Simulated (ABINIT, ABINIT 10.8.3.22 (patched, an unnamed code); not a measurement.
# BeS (F-43m): bands and cutoff in G0W0 with ABINIT

Wanted: a converged G0W0 gap of BeS (F-43m), or an estimate of the limit.

Program: ABINIT 10.8.3.22 (patched build). Level of theory: PBE and many-body steps on it, plane waves. Results are calculated unless marked as measured.

The database entry behind the starting cell differs from later determinations by our own check (0.1 to 0.3 % short, probably kX units), so it need not match the best structure at ambient conditions.

## 1. The structure

It takes space group F-43m (No. 216, cubic). Conventional cell: a = 4.850 Å, b = 4.850 Å, c = 4.850 Å, α = 90.00°, β = 90.00°, γ = 90.00°. Be has 4 S at 2.10 Å nearest. Nearest to S lie 4 Be at 2.10 Å. Farther neighbours and most contacts between anions are not listed.

The cell and positions come from the Crystallography Open Database and are kept as given unless a step says otherwise.

## 2. Empty states on the mesh, 4×4×4 mesh, 98 bands

This step: ABINIT 10.8.3.22 (patched build); DFT, PBE, plane waves, norm-conserving pseudopotentials.

The sums over transitions need many empty states on a uniform mesh; this step solves for them.

run.abi reads:

```
acell 3*1.0 Angstrom
rprim 
  0.000000000000 2.425000000000 2.425000000000
  2.425000000000 -0.000000000000 2.425000000000
  2.425000000000 2.425000000000 -0.000000000000
ntypat 2
znucl 4 16
natom 2
typat 1 2
xred 
  0.000000000000 0.000000000000 0.000000000000
  0.250000000000 0.250000000000 0.250000000000
pp_dirpath "pseudos"
pseudos "Be.upf, S.upf"
ecut 38
ngkpt 4 4 4
nshiftk 1
shiftk 0 0 0
kptopt 1
chksymbreak 0
iscf -2
irdden 1
istwfk *1
nband 98
nbdbuf 8
tolwfr 1e-09
nstep 60
prtvol 0
indata_prefix "in"
outdata_prefix "out"
tmpdata_prefix "tmp"
```

Launch:

```console
$ abinit run.abi > log
```

Numbers of over 12 decimals in the logs are rounded to 6 here.

What it wrote:

```text
.Version 10.8.3.22 of ABINIT. v10.8.2 released Aug 2026.

 Symmetries : space group F-4 3 m (#216); Bravais cF (face-center cubic)
[... echo of the input left out ...]
== DATASET  1 ==================================================================
-   mpi_nproc: 1, omp_nthreads: -1 (-1 if OMP is not activated)

--- !DatasetInfo
iteration_state: {dtset: 1, }
dimensions: {natom: 2, nkpt: 8, mband: 98, nsppol: 1, nspinor: 1, nspden: 1, mpw: 2180, }
cutoff_energies: {ecut:  38.0, pawecutdg:  -1.0, }
[...]
4.15247    4.15247    4.15247    4.20273    4.20273    4.21018    4.21018    4.21018
   4.26094    4.26094    4.27173    4.33825    4.33825    4.33825    4.42928    4.42944
   4.43058    4.45557
 prteigrs : prtvol=0 or 1, do not print more k-points.

== END DATASET(S) ==============================================================
================================================================================

 -outvars: echo values of variables after computation  --------
            nband          98
             nkpt           8
          spgroup         216
 [... the other variables as echoed above ...]

 Calculation completed.
```

Wall time 55 s (1 MPI rank of Arm Neoverse N1, shared host); peak memory 0.08 GiB.

This step gave:

```
gap                                                           : 3.114 eV
k of the valence top                                          : 0, 0, 0
k of the conduction bottom                                    : 0.5, 0.5, 0
least direct gap                                              : 5.664 eV
k points computed                                             : 8
lowest point of the top converged band, above the valence top : 105.8294 eV
```

On this mesh the gap is 3.114 eV.

The density comes from a self-consistent run that is not shown.

## 3. Screening, 4×4×4 mesh, 15 bands, screening to 76.2 eV

The RPA dielectric matrix is built and inverted for each q.

This step: RPA screening on PBE, plane waves, norm-conserving pseudopotentials.

run.abi, as its differences from that of step 2:

```diff
@@ -20,10 +20,11 @@
 chksymbreak 0
-iscf -2
-irdden 1
 istwfk *1
-nband 98
-nbdbuf 8
-tolwfr 1e-09
-nstep 60
-prtvol 0
+occopt 1
+irdwfk 1
+optdriver 3
+nband 15
+ecuteps 2.8
+inclvkb 2
+awtr 1
+symchi 1
 indata_prefix "in"
```

Launch:

```console
$ abinit run.abi > log
```

What it wrote:

```text
.Version 10.8.3.22 of ABINIT. v10.8.2 released Aug 2026.

 Symmetries : space group F-4 3 m (#216); Bravais cF (face-center cubic)
[... echo of the input left out ...]
== DATASET  1 ==================================================================
-   mpi_nproc: 1, omp_nthreads: -1 (-1 if OMP is not activated)

--- !DatasetInfo
iteration_state: {dtset: 1, }
dimensions: {natom: 2, nkpt: 8, mband: 15, nsppol: 1, nspinor: 1, nspden: 1, mpw: 2180, }
cutoff_energies: {ecut:  38.0, pawecutdg:  -1.0, }
electrons: {nelect:   1.00000000E+01, charge:   0.00000000E+00, occopt:   1.00000000E+00, tsmear:   1.00000000E-02, }

 SCREENING: Calculation of the susceptibility and dielectric matrices

 Based on a program developped by R.W. Godby, V. Olevano, G. Onida, and L. Reining.
 Incorporated in ABINIT by V. Olevano, G.-M. Rignanese, and M. Torrent.
.Using double precision arithmetic ; gwpc =  8

[... cell and pseudopotentials left out ...]
--------------------------------------------------------------------------------

 ==== K-mesh for the wavefunctions ====
 Number of points in the irreducible wedge :     8
[... list of points left out ...]
 Together with 24 symmetry operations and time-reversal symmetry
 yields    64 points in the full Brillouin Zone.

 ==== Q-mesh for the screening function ====
 Number of points in the irreducible wedge :     8
[... list of points left out ...]
 Together with 24 symmetry operations and time-reversal symmetry
 yields    64 points in the full Brillouin Zone.

 setmesh: FFT mesh size selected  =    24x   24x   24
          total number of points  =        13824

 vcoul_init : cutoff-mode = AUXILIARY_FUNCTION
 q-points for optical limit:   1
     1)      0.000010    0.000020    0.000030

- screening: taking advantage of time-reversal symmetry
- Maximum band index for partially occupied states nbvw = 5
- Remaining bands to be divided among processors   nbcw = 10
- Number of bands treated by each node ~10

 Number of electrons calculated from density =   10.0000; Expected =   10.0000
 average of density, n =  0.051956
 r_s =    1.6625
 omega_plasma =   21.9874 [eV]

 calculating chi0 at frequencies [eV] :
  1    0.000000E+00    0.000000E+00
  2    0.000000E+00    2.198744E+01

--------------------------------------------------------------------------------
  q-point number  1        q = ( 0.000000, 0.000000, 0.000000) [r.l.u.]
--------------------------------------------------------------------------------
[... chi0 elements left out ...]
 For q-point:  0.000010 0.000020 0.000030
  dielectric constant =   5.7131
  dielectric constant without local fields =   6.6218

  Average fulfillment of the sum rule on Im[epsilon] for q-point    1 :     25.36  [%]
[... wings left out ...]
  q-point number  2        q = ( 0.250000, 0.000000, 0.000000) [r.l.u.]
--------------------------------------------------------------------------------
[... chi0 elements left out ...]
  Average fulfillment of the sum rule on Im[epsilon] for q-point    2 :     60.09  [%]

 [... 6 further q-points ...]
```

Run time: 5.1 s. Hardware: 1 MPI rank; peak memory 0.09 GiB.

Numbers from this step:

- ε∞ with local fields, on this mesh, along the program's q direction: 5.713
- the same without local fields: 6.622
- plasma frequency: 21.99 eV
- plane waves in the screening matrix: 51

Local fields lower ε∞ by 14 %. On a Γ-centred mesh this coarse the value itself is usually too large, while a short band sum pulls it down.

## 4. 15 bands, 76.2 eV

The self-energy is evaluated for the states that the input lists, and the levels follow from it, in one-shot runs by the linearised quasiparticle equation.

This step: G0W0 on PBE, plane waves, norm-conserving pseudopotentials.

run.abi, as its differences from that of step 3:

```diff
@@ -23,8 +23,17 @@
 irdwfk 1
-optdriver 3
+optdriver 4
 nband 15
+gwcalctyp 0
+ecutsigx 38
+symsigma 1
+nkptgw 2
+kptgw 
+  0.0000000000 0.0000000000 0.0000000000
+  0.5000000000 0.5000000000 0.0000000000
+bdgw 
+  3 8
+  4 7
 ecuteps 2.8
-inclvkb 2
-awtr 1
-symchi 1
+irdscr 1
+ppmodel 1
 indata_prefix "in"
```

Launch:

```console
$ abinit run.abi > log
```

What it wrote:

```text
.Version 10.8.3.22 of ABINIT. v10.8.2 released Aug 2026.

 Symmetries : space group F-4 3 m (#216); Bravais cF (face-center cubic)
[... echo of the input left out ...]
== DATASET  1 ==================================================================
-   mpi_nproc: 1, omp_nthreads: -1 (-1 if OMP is not activated)

--- !DatasetInfo
iteration_state: {dtset: 1, }
dimensions: {natom: 2, nkpt: 8, mband: 15, nsppol: 1, nspinor: 1, nspden: 1, mpw: 2180, }
cutoff_energies: {ecut:  38.0, pawecutdg:  -1.0, }
electrons: {nelect:   1.00000000E+01, charge:   0.00000000E+00, occopt:   1.00000000E+00, tsmear:   1.00000000E-02, }

 SIGMA: Calculation of the GW corrections

 Based on a program developped by R.W. Godby, V. Olevano, G. Onida, and L. Reining.
 Incorporated in ABINIT by V. Olevano, G.-M. Rignanese, and M. Torrent.
.Using double precision arithmetic ; gwpc =  8

[... cell and pseudopotentials left out ...]
--------------------------------------------------------------------------------

 ==== K-mesh for the wavefunctions ====
 Number of points in the irreducible wedge :     8
[... list of points left out ...]
 Together with 24 symmetry operations and time-reversal symmetry
 yields    64 points in the full Brillouin Zone.

 ==== Q-mesh for screening function ====
 Number of points in the irreducible wedge :     8
[... list of points left out ...]
 Together with 24 symmetry operations and time-reversal symmetry
 yields    64 points in the full Brillouin Zone.

 vcoul_init : cutoff-mode = AUXILIARY_FUNCTION
 q-points for optical limit:   1
     1)      0.000010    0.000020    0.000030
 setmesh: FFT mesh size selected  =    36x   36x   36
          total number of points  =        46656

 Number of electrons calculated from density =   10.0000; Expected =   10.0000
 average of density, n =  0.051956
 r_s =    1.6625
 omega_plasma =   21.9874 [eV]

 === KS Band Gaps ===
  >>>> For spin  1
   Minimum direct gap =   5.6639 [eV], located at k-point      :   0.0000  0.0000  0.0000
   Fundamental gap    =   3.1135 [eV], Top of valence bands at :   0.0000  0.0000  0.0000
                                       Bottom of conduction at :   0.5000  0.5000  0.0000
 SIGMA fundamental parameters:
 PLASMON POLE MODEL  1
 number of plane-waves for SigmaX                 2109
 number of plane-waves for SigmaC and W             51
 number of plane-waves for wavefunctions          2109
 number of bands                                    15
 number of independent spin polarizations            1
 number of spinorial components                      1
 number of k-points in IBZ                           8
 number of q-points in IBZ                           8
 number of symmetry operations                      24
 number of k-points in BZ                           64
 number of q-points in BZ                           64
 number of frequencies for dSigma/dE                 9
 frequency step for dSigma/dE [eV]                0.25
 number of omega for Sigma on real axis              0
 max omega for Sigma on real axis  [eV]           0.00
 zcut for avoiding poles [eV]                     0.10

 EPSILON^-1 parameters (SCR file):
 dimension of the eps^-1 matrix on file             51
 dimension of the eps^-1 matrix used                51
 number of plane-waves for wavefunctions          2109
 number of bands                                    15
 number of q-points in IBZ                           8
 number of frequencies                               2
 number of real frequencies                          1
 number of imag frequencies                          1

 matrix elements of self-energy operator (all in [eV])

 Perturbative Calculation

--- !SelfEnergy_ee
iteration_state: {dtset: 1, }
kpoint     : [   0.000,    0.000,    0.000, ]
spin       : 1
KS_gap     :    5.664
QP_gap     :    7.599
Delta_QP_KS:    1.935
data: !SigmaeeData |
     Band     E0 <VxcDFT>   SigX SigC(E0)      Z dSigC/dE  Sig(E)    E-E0       E
        3   3.822 -13.734 -16.694   2.750   0.806  -0.241 -13.903  -0.170   3.652
        4   3.822 -13.734 -16.694   2.750   0.806  -0.241 -13.903  -0.170   3.652
        5   3.822 -13.734 -16.694   2.750   0.806  -0.241 -13.903  -0.170   3.652
        6   9.486 -11.063  -5.752  -3.168   0.824  -0.214  -9.298   1.766  11.252
        7   9.486 -11.063  -5.752  -3.168   0.824  -0.214  -9.298   1.766  11.252
        8   9.486 -11.063  -5.752  -3.168   0.824  -0.214  -9.298   1.766  11.252

--- !SelfEnergy_ee
iteration_state: {dtset: 1, }
kpoint     : [   0.500,    0.500,    0.000, ]
spin       : 1
KS_gap     :    5.752
QP_gap     :    7.315
Delta_QP_KS:    1.564
data: !SigmaeeData |
     Band     E0 <VxcDFT>   SigX SigC(E0)      Z dSigC/dE  Sig(E)    E-E0       E
        4   1.183 -12.598 -16.427   3.244   0.793  -0.261 -13.062  -0.463   0.720
        5   1.183 -12.598 -16.427   3.244   0.793  -0.261 -13.062  -0.463   0.720
        6   6.935  -9.342  -5.026  -2.997   0.834  -0.198  -8.242   1.100   8.036
        7   8.740 -10.497  -5.690  -3.036   0.829  -0.206  -9.028   1.469  10.209

== END DATASET(S) ==============================================================
================================================================================

 -outvars: echo values of variables after computation  --------
           etotal      0.0000000000E+00
            nband          15
             nkpt           8
          spgroup         216
 [... the other variables as echoed above ...]

 Calculation completed.
```

Wall time 3.5 s (1 MPI rank); peak memory 0.11 GiB.

Numbers from this step:

| Property | Result |
| --- | --- |
| G0W0 gap on the points computed | 4.384 eV |
| starting gap on the mesh | 3.114 eV |
| k of the valence top | 0, 0, 0 |
| k of the conduction bottom | 0.5, 0.5, 0 |
| Z at the valence top | 0.806 |
| Z at the conduction bottom | 0.834 |
| least direct G0W0 gap on the computed points | 7.316 eV |

The gap on the mesh goes from 3.11 eV to 4.38 eV, a correction of +1.27 eV.

## 5. Screening, 4×4×4 mesh, 39 bands, screening to 141.5 eV

This step: RPA screening on PBE, plane waves, norm-conserving pseudopotentials.

run.abi, as its differences from that of step 4:

```diff
@@ -23,17 +23,8 @@
 irdwfk 1
-optdriver 4
-nband 15
-gwcalctyp 0
-ecutsigx 38
-symsigma 1
-nkptgw 2
-kptgw 
-  0.0000000000 0.0000000000 0.0000000000
-  0.5000000000 0.5000000000 0.0000000000
-bdgw 
-  3 8
-  4 7
-ecuteps 2.8
-irdscr 1
-ppmodel 1
+optdriver 3
+nband 39
+ecuteps 5.2
+inclvkb 2
+awtr 1
+symchi 1
 indata_prefix "in"
```

Launch:

```console
$ abinit run.abi > log
```

What it wrote:

```text
.Version 10.8.3.22 of ABINIT. v10.8.2 released Aug 2026.

 Symmetries : space group F-4 3 m (#216); Bravais cF (face-center cubic)
[... echo of the input left out ...]
== DATASET  1 ==================================================================
-   mpi_nproc: 1, omp_nthreads: -1 (-1 if OMP is not activated)

--- !DatasetInfo
iteration_state: {dtset: 1, }
dimensions: {natom: 2, nkpt: 8, mband: 39, nsppol: 1, nspinor: 1, nspden: 1, mpw: 2180, }
cutoff_energies: {ecut:  38.0, pawecutdg:  -1.0, }
electrons: {nelect:   1.00000000E+01, charge:   0.00000000E+00, occopt:   1.00000000E+00, tsmear:   1.00000000E-02, }

 SCREENING: Calculation of the susceptibility and dielectric matrices

 Based on a program developped by R.W. Godby, V. Olevano, G. Onida, and L. Reining.
 Incorporated in ABINIT by V. Olevano, G.-M. Rignanese, and M. Torrent.
.Using double precision arithmetic ; gwpc =  8

[... cell and pseudopotentials left out ...]
--------------------------------------------------------------------------------

 ==== K-mesh for the wavefunctions ====
 Number of points in the irreducible wedge :     8
[... list of points left out ...]
 Together with 24 symmetry operations and time-reversal symmetry
 yields    64 points in the full Brillouin Zone.

 ==== Q-mesh for the screening function ====
 Number of points in the irreducible wedge :     8
[... list of points left out ...]
 Together with 24 symmetry operations and time-reversal symmetry
 yields    64 points in the full Brillouin Zone.

 setmesh: FFT mesh size selected  =    25x   25x   25
          total number of points  =        15625

 vcoul_init : cutoff-mode = AUXILIARY_FUNCTION
 q-points for optical limit:   1
     1)      0.000010    0.000020    0.000030

- screening: taking advantage of time-reversal symmetry
- Maximum band index for partially occupied states nbvw = 5
- Remaining bands to be divided among processors   nbcw = 34
- Number of bands treated by each node ~34

 Number of electrons calculated from density =   10.0000; Expected =   10.0000
 average of density, n =  0.051956
 r_s =    1.6625
 omega_plasma =   21.9874 [eV]

 calculating chi0 at frequencies [eV] :
  1    0.000000E+00    0.000000E+00
  2    0.000000E+00    2.198744E+01

--------------------------------------------------------------------------------
  q-point number  1        q = ( 0.000000, 0.000000, 0.000000) [r.l.u.]
--------------------------------------------------------------------------------
[... chi0 elements left out ...]
 For q-point:  0.000010 0.000020 0.000030
  dielectric constant =   5.7309
  dielectric constant without local fields =   6.6341

  Average fulfillment of the sum rule on Im[epsilon] for q-point    1 :     62.58  [%]
[... wings left out ...]
  q-point number  2        q = ( 0.250000, 0.000000, 0.000000) [r.l.u.]
--------------------------------------------------------------------------------
[... chi0 elements left out ...]
  Average fulfillment of the sum rule on Im[epsilon] for q-point    2 :     75.74  [%]

 [... 6 further q-points ...]
```

Run time: 16 s. Hardware: 1 MPI rank; peak memory 0.15 GiB.

Numbers from this step:

* ε∞ with local fields, on this mesh, along the program's q direction: 5.731
* the same without local fields: 6.634
* plasma frequency: 21.99 eV
* plane waves in the screening matrix: 113

(Part 1 of 2 ends here.)

[Paths, hosts, dates, memory and timing lines, banners, echoed tables and standing remarks are left out of the program output.]

[Logs are printed without paths, hosts, clocks, repeated set-up lines and the standing remarks that a program may print on its own settings, such as how far it seeks lower states.]

[Runs of the session that timed out or met a known fault of the program may be left out.]

[Hosts, paths, dates, database ids (printed as entryN), source tags and the programs' standing remarks are cut or masked in the printed files.]

[G0W0 gaps are taken among the corrected bands and points alone; a level outside them can change the order at an edge.]

[Where the unnamed code stands beside ABINIT at settings called matched, ABINIT's density can come from a denser mesh and the files from another edition; pairs whose starting gaps differed by over 0.03 eV were left out, so agreement reads better than it is.]
